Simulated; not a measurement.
# Optical spectrum of SiS2 (model structure), level by level

Settings are changed, step by step, from a base run on SiS2 (model structure). The cell was made here by substitution or stacking, whether or not such a phase is known.

Program: an electronic-structure code. Level of theory: DFT, PBE, plane-wave PAW, default files, scalar-relativistic, independent-particle optical response without local fields. Results are calculated unless marked as measured.

Report form: the programs' logs are mostly left out.

## Step 1: The starting structure

The cell holds 3 atoms: 2 S and 1 Si. Its edges and angles: a = 3.410 Å, b = 3.410 Å, c = 29.222 Å, α = 90.0°, β = 90.0°, γ = 120.0°. All Sn replaced by Si in a single layer of SnS2. Vacuum lies along c. The height across the vacuum is the one that the program set for its solve, not the one typed.

## Step 2: Relaxation

Spectra hang on bond lengths, so the cell is first brought to its minimum.

This step: DFT, PBE, plane-wave PAW, default files, scalar-relativistic, relaxation.

input.yaml

```yaml
crystal:
  lattice:
    - [3.41042756, 0.0, 0.0]
    - [-1.70521378, 2.95351691, 0.0]
    - [0.0, 0.0, 18.92206428]
  atoms:
    - { symbol: S, position: [0.66666667, 0.33333333, 0.57163787] }
    - { symbol: S, position: [0.33333333, 0.66666667, 0.42836213] }
    - { symbol: Si, position: [0.0, 0.0, 0.49999146] }
  periodic: [true, true, false]
kpoints:
  mp_grid: { grid: [9, 9, 1] }
scf:
  occupations: { method: fermi_dirac, width: 0.05 }
hamiltonian:
  xc: pbe
  pseudopotentials: { kind: paw }
output:
  forces: true
  stress: true
relax:
  f_tol: 0.02
  max_steps: 50
  cell: {}
```

Command:

```sh
dft run input.yaml --threads 4 --pin off --max-ram 8192MiB --backend cpu --events-out ev --progress --plain --runs-dir out
```

The job ended after 3.5 s (4 threads of Intel Xeon Platinum 8559C (Emerald Rapids), shared host; peak memory 0.57 GiB).

With the open boundary the program solves in a cell lengthened to 29.2 Å along the normal; volumes below are of that cell.

Relaxation path:

| step | energy less that of the first step (eV) | largest force component (eV/Å) | volume (Å³) |
| --- | --- | --- | --- |
| 1 | 0.0000 | 0.7562 | 294.35 |
| 2 | -0.1079 | 0.2082 | 283.43 |
| 3 | -0.1223 | 0.0956 | 272.35 |
| 4 | -0.1255 | 0.0739 | 276.09 |
| 5 | -0.1259 | 0.0013 | 275.73 |
| 6* | -0.1257 | 0.0014 | 275.73 |

Relaxation steps marked * repeat the geometry before them on a plane-wave basis chosen anew for their cell, so energy and pressure can jump there.

Forces are held to the 12 operations that the run works with; a distortion that breaks them can't arise in this run.

| cell as run | before | after | change |
| --- | --- | --- | --- |
| a (Å) | 3.410 | 3.301 | -3.2 % |
| b (Å) | 3.410 | 3.301 | -3.2 % |

The atoms that moved most (Å, along periodic axes as changes of fractional coordinates times the final cell, across vacuum about the mean position):

| atom | dx | dy | dz | length |
| --- | --- | --- | --- | --- |
| S1 | 0.000 | 0.000 | -0.032 | 0.032 |
| S2 | 0.000 | 0.000 | 0.032 | 0.032 |

The relaxed structure:

```cif
data_structure
_symmetry_space_group_name_H-M 'P 1'
_symmetry_Int_Tables_number 1
_cell_length_a 3.3008
_cell_length_b 3.3008
_cell_length_c 29.2221
_cell_angle_alpha 90.000
_cell_angle_beta 90.000
_cell_angle_gamma 120.000
_cell_volume 275.73
loop_
_atom_site_label
_atom_site_type_symbol
_atom_site_fract_x
_atom_site_fract_y
_atom_site_fract_z
_atom_site_occupancy
S1 S 0.66667 0.33333 0.36905 1
S2 S 0.33333 0.66667 0.27847 1
Si3 Si 0.00000 0.00000 0.32376 1
```

The relaxation ends with a largest force component of 0.0014 eV/Å.

## Step 3: Spectrum

With the density converged, the vertical transitions are summed over the zone.

This step: DFT, PBE, plane-wave PAW, default files, scalar-relativistic, independent-particle optical response without local fields.

input.yaml

```yaml
crystal:
  lattice:
    - [3.3008255035, 0.0, 0.0]
    - [-1.6504127518, 2.8585987395, 0.0]
    - [0.0, 0.0, 17.65]
  atoms:
    - { symbol: S, position: [0.6666666667, 0.3333333333, 0.574982084] }
    - { symbol: S, position: [0.3333333333, 0.6666666667, 0.425017916] }
    - { symbol: Si, position: [0.0, 0.0, 0.5] }
kpoints:
  mp_grid: { grid: [9, 9, 1] }
scf:
  occupations: { method: fixed }
hamiltonian:
  xc: pbe
  pseudopotentials: { kind: paw }
output:
  optics:
    e_range: [0, 12]
    de: 0.05
    sigma: 0.05
    nscf_kmesh: { grid: [18, 18, 1] }
    bands: { spectra_wanted_up_to: 12 }
```

The job ended after 5.8 s (4 threads; peak memory 0.87 GiB; 21 s of CPU time).

Numbers from this step:

* static polarisability along x: 3.505 Å
* onset (0.5 % absorbance, or the direct gap if higher): 2.412 eV
* strongest absorbance peak: 5.760 eV
* peak absorbance: 33.75 %
* least direct gap on the mesh: 1.986 eV
* bands summed: 31
* spectra valid up to: 15.86 eV
* program's estimate of the k-sum error in Im epsilon: 0.07 %
* electrons in the f-sum: 13.13

The absorbance of the free sheet, E ∥ x or y has structure finer than the step of the table below, so its rows give means over 0.25 eV, whole bins alone (the curve runs from 0 to 12 eV). Peaks (eV: height): 4.950: 26.9, 5.750: 33.5, 7.950: 19.1.

Table of absorbance of the free sheet, E ∥ x or y by photon energy; means over each step:

| photon energy (eV) | absorbance of the free sheet, E ∥ x or y (%) |
| --- | --- |
| 1.75 | 0 |
| 2.00 | 0.0545 |
| 2.25 | 0.273 |
| 2.50 | 0.869 |
| 2.75 | 1.34 |
| 3.00 | 1.39 |
| 3.25 | 1.37 |
| 3.50 | 1.40 |
| 3.75 | 2.01 |
| 4.00 | 4.21 |
| 4.25 | 7.70 |
| 4.50 | 14.8 |
| 4.75 | 16.4 |
| 5.00 | 22.4 |
| 5.25 | 15.3 |
| 5.50 | 16.3 |
| 5.75 | 26.3 |
| 6.00 | 23.5 |
| 6.25 | 25.0 |
| 6.50 | 22.0 |
| 6.75 | 20.2 |
| 7.00 | 18.2 |
| 7.25 | 16.6 |
| 7.50 | 17.9 |
| 7.75 | 16.1 |
| 8.00 | 17.2 |
| 8.25 | 15.7 |
| 8.50 | 12.9 |
| 8.75 | 12.0 |
| 9.00 | 11.7 |
| 9.25 | 10.4 |
| 9.50 | 8.50 |
| 9.75 | 8.19 |
| 10.00 | 6.55 |
| 10.25 | 5.44 |
| 10.50 | 4.83 |
| 10.75 | 4.32 |
| 11.00 | 3.91 |
| 11.25 | 4.82 |
| 11.50 | 5.28 |
| 11.75 | 4.48 |

## Step 4: Open boundary along the normal

Images of the sheet along the normal can still act on each other, so their distance or their coupling is changed.

Changes to input.yaml since step 3:

```diff
@@ -9,2 +9,3 @@
     - { symbol: Si, position: [0.0, 0.0, 0.5] }
+  periodic: [true, true, false]
 kpoints:
```

The job ended after 11 s (4 threads; peak memory 1.1 GiB; 40 s of CPU time).

This step gave:

```
peak absorbance        : 33.77 %
bands summed           : 37
spectra valid up to    : 16.23 eV
electrons in the f-sum : 13.15
```

The absorbance of the free sheet has structure finer than the step of the table below, so its rows give means over 0.25 eV, whole bins alone (the curve runs from 0 to 12 eV). Peaks (eV: height): base run 4.950: 26.9, 5.750: 33.5, 7.950: 19.1; open boundary along the normal 4.950: 26.9, 5.750: 33.6, 7.950: 19.0.

The runs together. The absorbance of the free sheet by photon energy; means over each step:

| photon energy (eV) | base run (%) | open boundary along the normal (%) |
| --- | --- | --- |
| 1.75 | 0 | 0 |
| 2.00 | 0.0545 | 0.0545 |
| 2.25 | 0.273 | 0.273 |
| 2.50 | 0.869 | 0.869 |
| 2.75 | 1.34 | 1.34 |
| 3.00 | 1.39 | 1.39 |
| 3.25 | 1.37 | 1.37 |
| 3.50 | 1.40 | 1.40 |
| 3.75 | 2.01 | 2.01 |
| 4.00 | 4.21 | 4.21 |
| 4.25 | 7.70 | 7.70 |
| 4.50 | 14.8 | 14.8 |
| 4.75 | 16.4 | 16.4 |
| 5.00 | 22.4 | 22.4 |
| 5.25 | 15.3 | 15.3 |
| 5.50 | 16.3 | 16.3 |
| 5.75 | 26.3 | 26.4 |
| 6.00 | 23.5 | 23.5 |
| 6.25 | 25.0 | 24.9 |
| 6.50 | 22.0 | 22.0 |
| 6.75 | 20.2 | 20.2 |
| 7.00 | 18.2 | 18.3 |
| 7.25 | 16.6 | 16.6 |
| 7.50 | 17.9 | 17.7 |
| 7.75 | 16.1 | 15.9 |
| 8.00 | 17.2 | 17.2 |
| 8.25 | 15.7 | 16.0 |
| 8.50 | 12.9 | 12.9 |
| 8.75 | 12.0 | 11.9 |
| 9.00 | 11.7 | 11.8 |
| 9.25 | 10.4 | 10.3 |
| 9.50 | 8.50 | 8.78 |
| 9.75 | 8.19 | 7.54 |
| 10.00 | 6.55 | 6.68 |
| 10.25 | 5.44 | 5.81 |
| 10.50 | 4.83 | 4.80 |
| 10.75 | 4.32 | 4.26 |
| 11.00 | 3.91 | 4.29 |
| 11.25 | 4.82 | 5.17 |
| 11.50 | 5.28 | 4.67 |
| 11.75 | 4.48 | 4.07 |

The static polarisability stays at 3.50 Å, the least direct gap stays at 1.99 eV, the onset stays at 2.41 eV and the strongest peak stays at 5.76 eV, at 1.9 times the base run's time.

## Step 5: Line width, 0.3 eV

The broadening is typed; it stands in for lifetimes and for the finite mesh, and it sets peak heights.

Changes to input.yaml since step 4:

```diff
@@ -9,3 +9,2 @@
     - { symbol: Si, position: [0.0, 0.0, 0.5] }
-  periodic: [true, true, false]
 kpoints:
@@ -21,3 +20,3 @@
     de: 0.05
-    sigma: 0.05
+    sigma: 0.3
     nscf_kmesh: { grid: [18, 18, 1] }
```

Elapsed: 5.4 s, on 4 threads; peak memory 0.72 GiB; 20 s of CPU time.

Read-outs, printed or worked out from the files:

| Property | Result |
| --- | --- |
| static polarisability along x | 3.510 Å |
| onset (0.5 % absorbance, or the direct gap if higher) | 2.344 eV |
| strongest absorbance peak | 5.964 eV |
| peak absorbance | 24.75 % |
| bands summed | 33 |
| spectra valid up to | 15.85 eV |
| program's estimate of the k-sum error in Im epsilon | 0.04 % |
| electrons in the f-sum | 13.19 |

The absorbance of the free sheet has structure finer than the step of the table below, so its rows give means over 0.25 eV, whole bins alone (the curve runs from 0 to 12 eV). Peaks (eV: height): base run 4.950: 26.9, 5.750: 33.5, 7.950: 19.1; line width, 0.3 eV 5.950: 24.7.

The runs together. Table of absorbance of the free sheet by photon energy; means over each step:

| photon energy (eV) | base run (%) | line width, 0.3 eV (%) |
| --- | --- | --- |
| 1.50 | 0 | 0.00115 |
| 1.75 | 0 | 0.0171 |
| 2.00 | 0.0545 | 0.105 |
| 2.25 | 0.273 | 0.358 |
| 2.50 | 0.869 | 0.802 |
| 2.75 | 1.34 | 1.20 |
| 3.00 | 1.39 | 1.36 |
| 3.25 | 1.37 | 1.40 |
| 3.50 | 1.40 | 1.62 |
| 3.75 | 2.01 | 2.56 |
| 4.00 | 4.21 | 4.75 |
| 4.25 | 7.70 | 8.74 |
| 4.50 | 14.8 | 13.5 |
| 4.75 | 16.4 | 17.4 |
| 5.00 | 22.4 | 19.1 |
| 5.25 | 15.3 | 17.8 |
| 5.50 | 16.3 | 19.2 |
| 5.75 | 26.3 | 23.3 |
| 6.00 | 23.5 | 24.7 |
| 6.25 | 25.0 | 24.1 |
| 6.50 | 22.0 | 22.6 |
| 6.75 | 20.2 | 20.3 |
| 7.00 | 18.2 | 18.4 |
| 7.25 | 16.6 | 17.4 |
| 7.50 | 17.9 | 17.2 |
| 7.75 | 16.1 | 17.0 |
| 8.00 | 17.2 | 16.5 |
| 8.25 | 15.7 | 15.3 |
| 8.50 | 12.9 | 13.6 |
| 8.75 | 12.0 | 12.2 |
| 9.00 | 11.7 | 11.5 |
| 9.25 | 10.4 | 10.3 |
| 9.50 | 8.50 | 8.95 |
| 9.75 | 8.19 | 7.89 |
| 10.00 | 6.55 | 6.71 |
| 10.25 | 5.44 | 5.63 |
| 10.50 | 4.83 | 4.89 |
| 10.75 | 4.32 | 4.41 |
| 11.00 | 3.91 | 4.30 |
| 11.25 | 4.82 | 4.69 |
| 11.50 | 5.28 | 4.92 |
| 11.75 | 4.48 | 4.67 |

The static polarisability hardly moves (3.505 to 3.510 Å), the least direct gap stays at 1.99 eV, the onset goes from 2.41 to 2.34 eV and the strongest peak goes from 5.76 to 5.96 eV, at about the same cost.

## Step 6: Another setting tried

In this try the input is made faulty on purpose, to show what that does.

Changes to input.yaml since step 5:

```diff
@@ -13,2 +13,3 @@
   occupations: { method: fixed }
+  max_iter: 60
 hamiltonian:
@@ -20,3 +21,3 @@
     de: 0.05
-    sigma: 0.3
+    sigma: "100 fs"
     nscf_kmesh: { grid: [18, 18, 1] }
```

The job ended after 0.02 s (4 threads; peak memory 0.03 GiB).

The run ended with an error.

The program's message: “Error: YAML parse error: error: line 22 column 12: expected [energy], got [time] (`fs`)”

The change that led to it: output.optics.sigma = "100 fs".

The base run's input doesn't have this fault.

## Step 7: Sum at the mesh points, 16×16×1

Without k·p interpolation the sum runs over the mesh points alone, as most programs do it; it is cheaper and noisier.

Changes to input.yaml since step 6:

```diff
@@ -13,3 +13,2 @@
   occupations: { method: fixed }
-  max_iter: 60
 hamiltonian:
@@ -21,4 +20,5 @@
     de: 0.05
-    sigma: "100 fs"
-    nscf_kmesh: { grid: [18, 18, 1] }
+    sigma: 0.05
+    nscf_kmesh: { grid: [16, 16, 1] }
+    kdotp_interpolation: "off"
     bands: { spectra_wanted_up_to: 12 }
```

Wall time 2.6 s (4 threads); peak memory 0.49 GiB.

Numbers from this step:

- static polarisability along x: 3.506 Å
- bands summed: 31
- spectra valid up to: 15.88 eV
- electrons in the f-sum: 13.13

The sum runs over mesh points 0.14 Å⁻¹ apart with no interpolation, so peaks are partly noise of the mesh and static values carry its error.

The absorbance of the free sheet has structure finer than the step of the table below, so its rows give means over 0.25 eV, whole bins alone (the curve runs from 0 to 12 eV). Peaks (eV: height): base run 4.950: 26.9, 5.750: 33.5, 7.950: 19.1; sum at the mesh points, 16×16×1 4.950: 35.0, 5.750: 31.4, 6.100: 36.7, 6.350: 30.7, 6.700: 23.9, 7.050: 23.2, 7.700: 25.1.

The runs together. The absorbance of the free sheet by photon energy; means over each step:

| photon energy (eV) | base run (%) | sum at the mesh points, 16×16×1 (%) |
| --- | --- | --- |
| 1.75 | 0 | 0 |
| 2.00 | 0.0545 | 0.0818 |
| 2.25 | 0.273 | 0.306 |
| 2.50 | 0.869 | 0.870 |
| 2.75 | 1.34 | 1.23 |
| 3.00 | 1.39 | 1.05 |
| 3.25 | 1.37 | 1.86 |
| 3.50 | 1.40 | 1.20 |
| 3.75 | 2.01 | 2.05 |
| 4.00 | 4.21 | 3.71 |
| 4.25 | 7.70 | 9.82 |
| 4.50 | 14.8 | 12.7 |
| 4.75 | 16.4 | 12.7 |
| 5.00 | 22.4 | 25.1 |
| 5.25 | 15.3 | 14.8 |
| 5.50 | 16.3 | 15.4 |
| 5.75 | 26.3 | 23.1 |
| 6.00 | 23.5 | 20.9 |
| 6.25 | 25.0 | 27.5 |
| 6.50 | 22.0 | 20.7 |
| 6.75 | 20.2 | 18.9 |
| 7.00 | 18.2 | 16.4 |
| 7.25 | 16.6 | 17.0 |
| 7.50 | 17.9 | 14.5 |
| 7.75 | 16.1 | 21.8 |
| 8.00 | 17.2 | 16.8 |
| 8.25 | 15.7 | 11.3 |
| 8.50 | 12.9 | 13.8 |
| 8.75 | 12.0 | 13.8 |
| 9.00 | 11.7 | 9.80 |
| 9.25 | 10.4 | 9.29 |
| 9.50 | 8.50 | 10.1 |
| 9.75 | 8.19 | 8.61 |
| 10.00 | 6.55 | 6.11 |
| 10.25 | 5.44 | 4.79 |
| 10.50 | 4.83 | 5.69 |
| 10.75 | 4.32 | 3.68 |
| 11.00 | 3.91 | 3.91 |
| 11.25 | 4.82 | 5.45 |
| 11.50 | 5.28 | 4.60 |
| 11.75 | 4.48 | 4.06 |

The static polarisability hardly moves (3.505 to 3.506 Å) and the least direct gap stays at 1.99 eV, in 45 % of the base run's time.

## Step 8: Spin-orbit coupling

Spin-orbit coupling splits p, d and f bands, most on heavy atoms, and doubles the states to solve for.

This step: DFT, PBE, plane-wave PAW, default files, with spin-orbit coupling, independent-particle optical response without local fields.

input.yaml, the sections that differ from step 7:

```yaml
hamiltonian:
  xc: pbe
  pseudopotentials: { kind: paw_fr }
magnetization:
  noncollinear: true
  spin_orbit: true
output:
  optics:
    e_range: [0, 12]
    de: 0.05
    sigma: 0.05
    nscf_kmesh: { grid: [18, 18, 1] }
    bands: { spectra_wanted_up_to: 12 }
# crystal, kpoints, scf: as in step 7
```

It took 39 s on 4 threads; peak memory 1.5 GiB; 2.5 min of CPU time.

This step gave:

```
static polarisability along x                         : 3.505 Å
onset (0.5 % absorbance, or the direct gap if higher) : 2.413 eV
strongest absorbance peak                             : 5.759 eV
peak absorbance                                       : 33.75 %
least direct gap on the mesh                          : 1.985 eV
bands summed                                          : 61
spectra valid up to                                   : 15.86 eV
program's estimate of the k-sum error in Im epsilon   : 0.08 %
electrons in the f-sum                                : 13.11
```

The absorbance of the free sheet has structure finer than the step of the table below, so its rows give means over 0.25 eV, whole bins alone (the curve runs from 0 to 12 eV). Peaks (eV: height): base run 4.950: 26.9, 5.750: 33.5, 7.950: 19.1; spin-orbit coupling 4.950: 26.9, 5.750: 33.6, 7.950: 19.1.

The runs together. Absorbance of the free sheet against photon energy; means over each step:

| photon energy (eV) | base run (%) | spin-orbit coupling (%) |
| --- | --- | --- |
| 1.75 | 0 | 0 |
| 2.00 | 0.0545 | 0.0557 |
| 2.25 | 0.273 | 0.275 |
| 2.50 | 0.869 | 0.865 |
| 2.75 | 1.34 | 1.34 |
| 3.00 | 1.39 | 1.39 |
| 3.25 | 1.37 | 1.37 |
| 3.50 | 1.40 | 1.40 |
| 3.75 | 2.01 | 2.01 |
| 4.00 | 4.21 | 4.27 |
| 4.25 | 7.70 | 7.67 |
| 4.50 | 14.8 | 14.8 |
| 4.75 | 16.4 | 16.4 |
| 5.00 | 22.4 | 22.4 |
| 5.25 | 15.3 | 15.2 |
| 5.50 | 16.3 | 16.3 |
| 5.75 | 26.3 | 26.4 |
| 6.00 | 23.5 | 23.5 |
| 6.25 | 25.0 | 25.0 |
| 6.50 | 22.0 | 22.1 |
| 6.75 | 20.2 | 20.2 |
| 7.00 | 18.2 | 18.2 |
| 7.25 | 16.6 | 16.6 |
| 7.50 | 17.9 | 17.8 |
| 7.75 | 16.1 | 16.1 |
| 8.00 | 17.2 | 17.2 |
| 8.25 | 15.7 | 15.7 |
| 8.50 | 12.9 | 12.9 |
| 8.75 | 12.0 | 12.0 |
| 9.00 | 11.7 | 11.7 |
| 9.25 | 10.4 | 10.4 |
| 9.50 | 8.50 | 8.50 |
| 9.75 | 8.19 | 8.19 |
| 10.00 | 6.55 | 6.55 |
| 10.25 | 5.44 | 5.45 |
| 10.50 | 4.83 | 4.83 |
| 10.75 | 4.32 | 4.32 |
| 11.00 | 3.91 | 3.92 |
| 11.25 | 4.82 | 4.82 |
| 11.50 | 5.28 | 5.27 |
| 11.75 | 4.48 | 4.48 |

The static polarisability hardly moves (3.505 to 3.505 Å), the least direct gap hardly moves (1.986 to 1.985 eV), the onset stays at 2.41 eV and the strongest peak stays at 5.76 eV, at 6.7 times the base run's time.

## Step 9: Cost and result

Missteps, static runs and runs along another axis are left out of this table.

Times are for 4 threads of Intel Xeon Platinum 8559C (Emerald Rapids), shared host. Results by setting:

| no. | run | static polarisability along x (Å) | least direct gap on the mesh (eV) | time | memory (GiB) |
| --- | --- | --- | --- | --- | --- |
| 1 | spectrum | 3.505 | 1.986 | 5.8 s | 0.87 |
| 2 | open boundary along the normal | 3.505 | 1.986 | 11 s | 1.1 |
| 3 | line width, 0.3 eV | 3.510 | 1.986 | 5.4 s | 0.72 |
| 4 | sum at the mesh points, 16×16×1 (k not converged) | 3.506 | 1.986 | 2.6 s | 0.49 |
| 5 | spin-orbit coupling | 3.505 | 1.985 | 39 s | 1.5 |

## Step 10: What came out

| Item | Value |
| --- | --- |
| static polarisability along x | 3.50 Å |
| onset (0.5 % absorbance, or the direct gap if higher) | 2.41 eV |
| strongest absorbance peak | 5.76 eV |
| peak absorbance | 33.8 % |

The static polarisability changes by under 1 % in “line width, 0.3 eV”, “sum at the mesh points, 16×16×1”, “spin-orbit coupling” and “open boundary along the normal”. The absorbance passes 0.5 % only at 2.41 eV, 0.43 eV above the least direct gap: the lowest transitions are weak or forbidden for this polarisation, or few states take part. Excitons and phonon-assisted transitions are missing, and so are local fields; PBE gaps are as a rule too small, which pulls the onset down and the polarisability up. In the base run ε includes the program's bounded estimate of what the bands above those summed add. In the base run the cell is 17.6 Å high, and the in-plane polarisability is (ε − 1) times that height over 4π; a run in another cell uses its own height.

[Logs are printed without paths, hosts, clocks, repeated set-up lines and the standing remarks that a program may print on its own settings, such as how far it seeks lower states.]

[Hosts, paths, dates, database ids (printed as entryN), source tags and the programs' standing remarks are cut or masked in the printed files.]
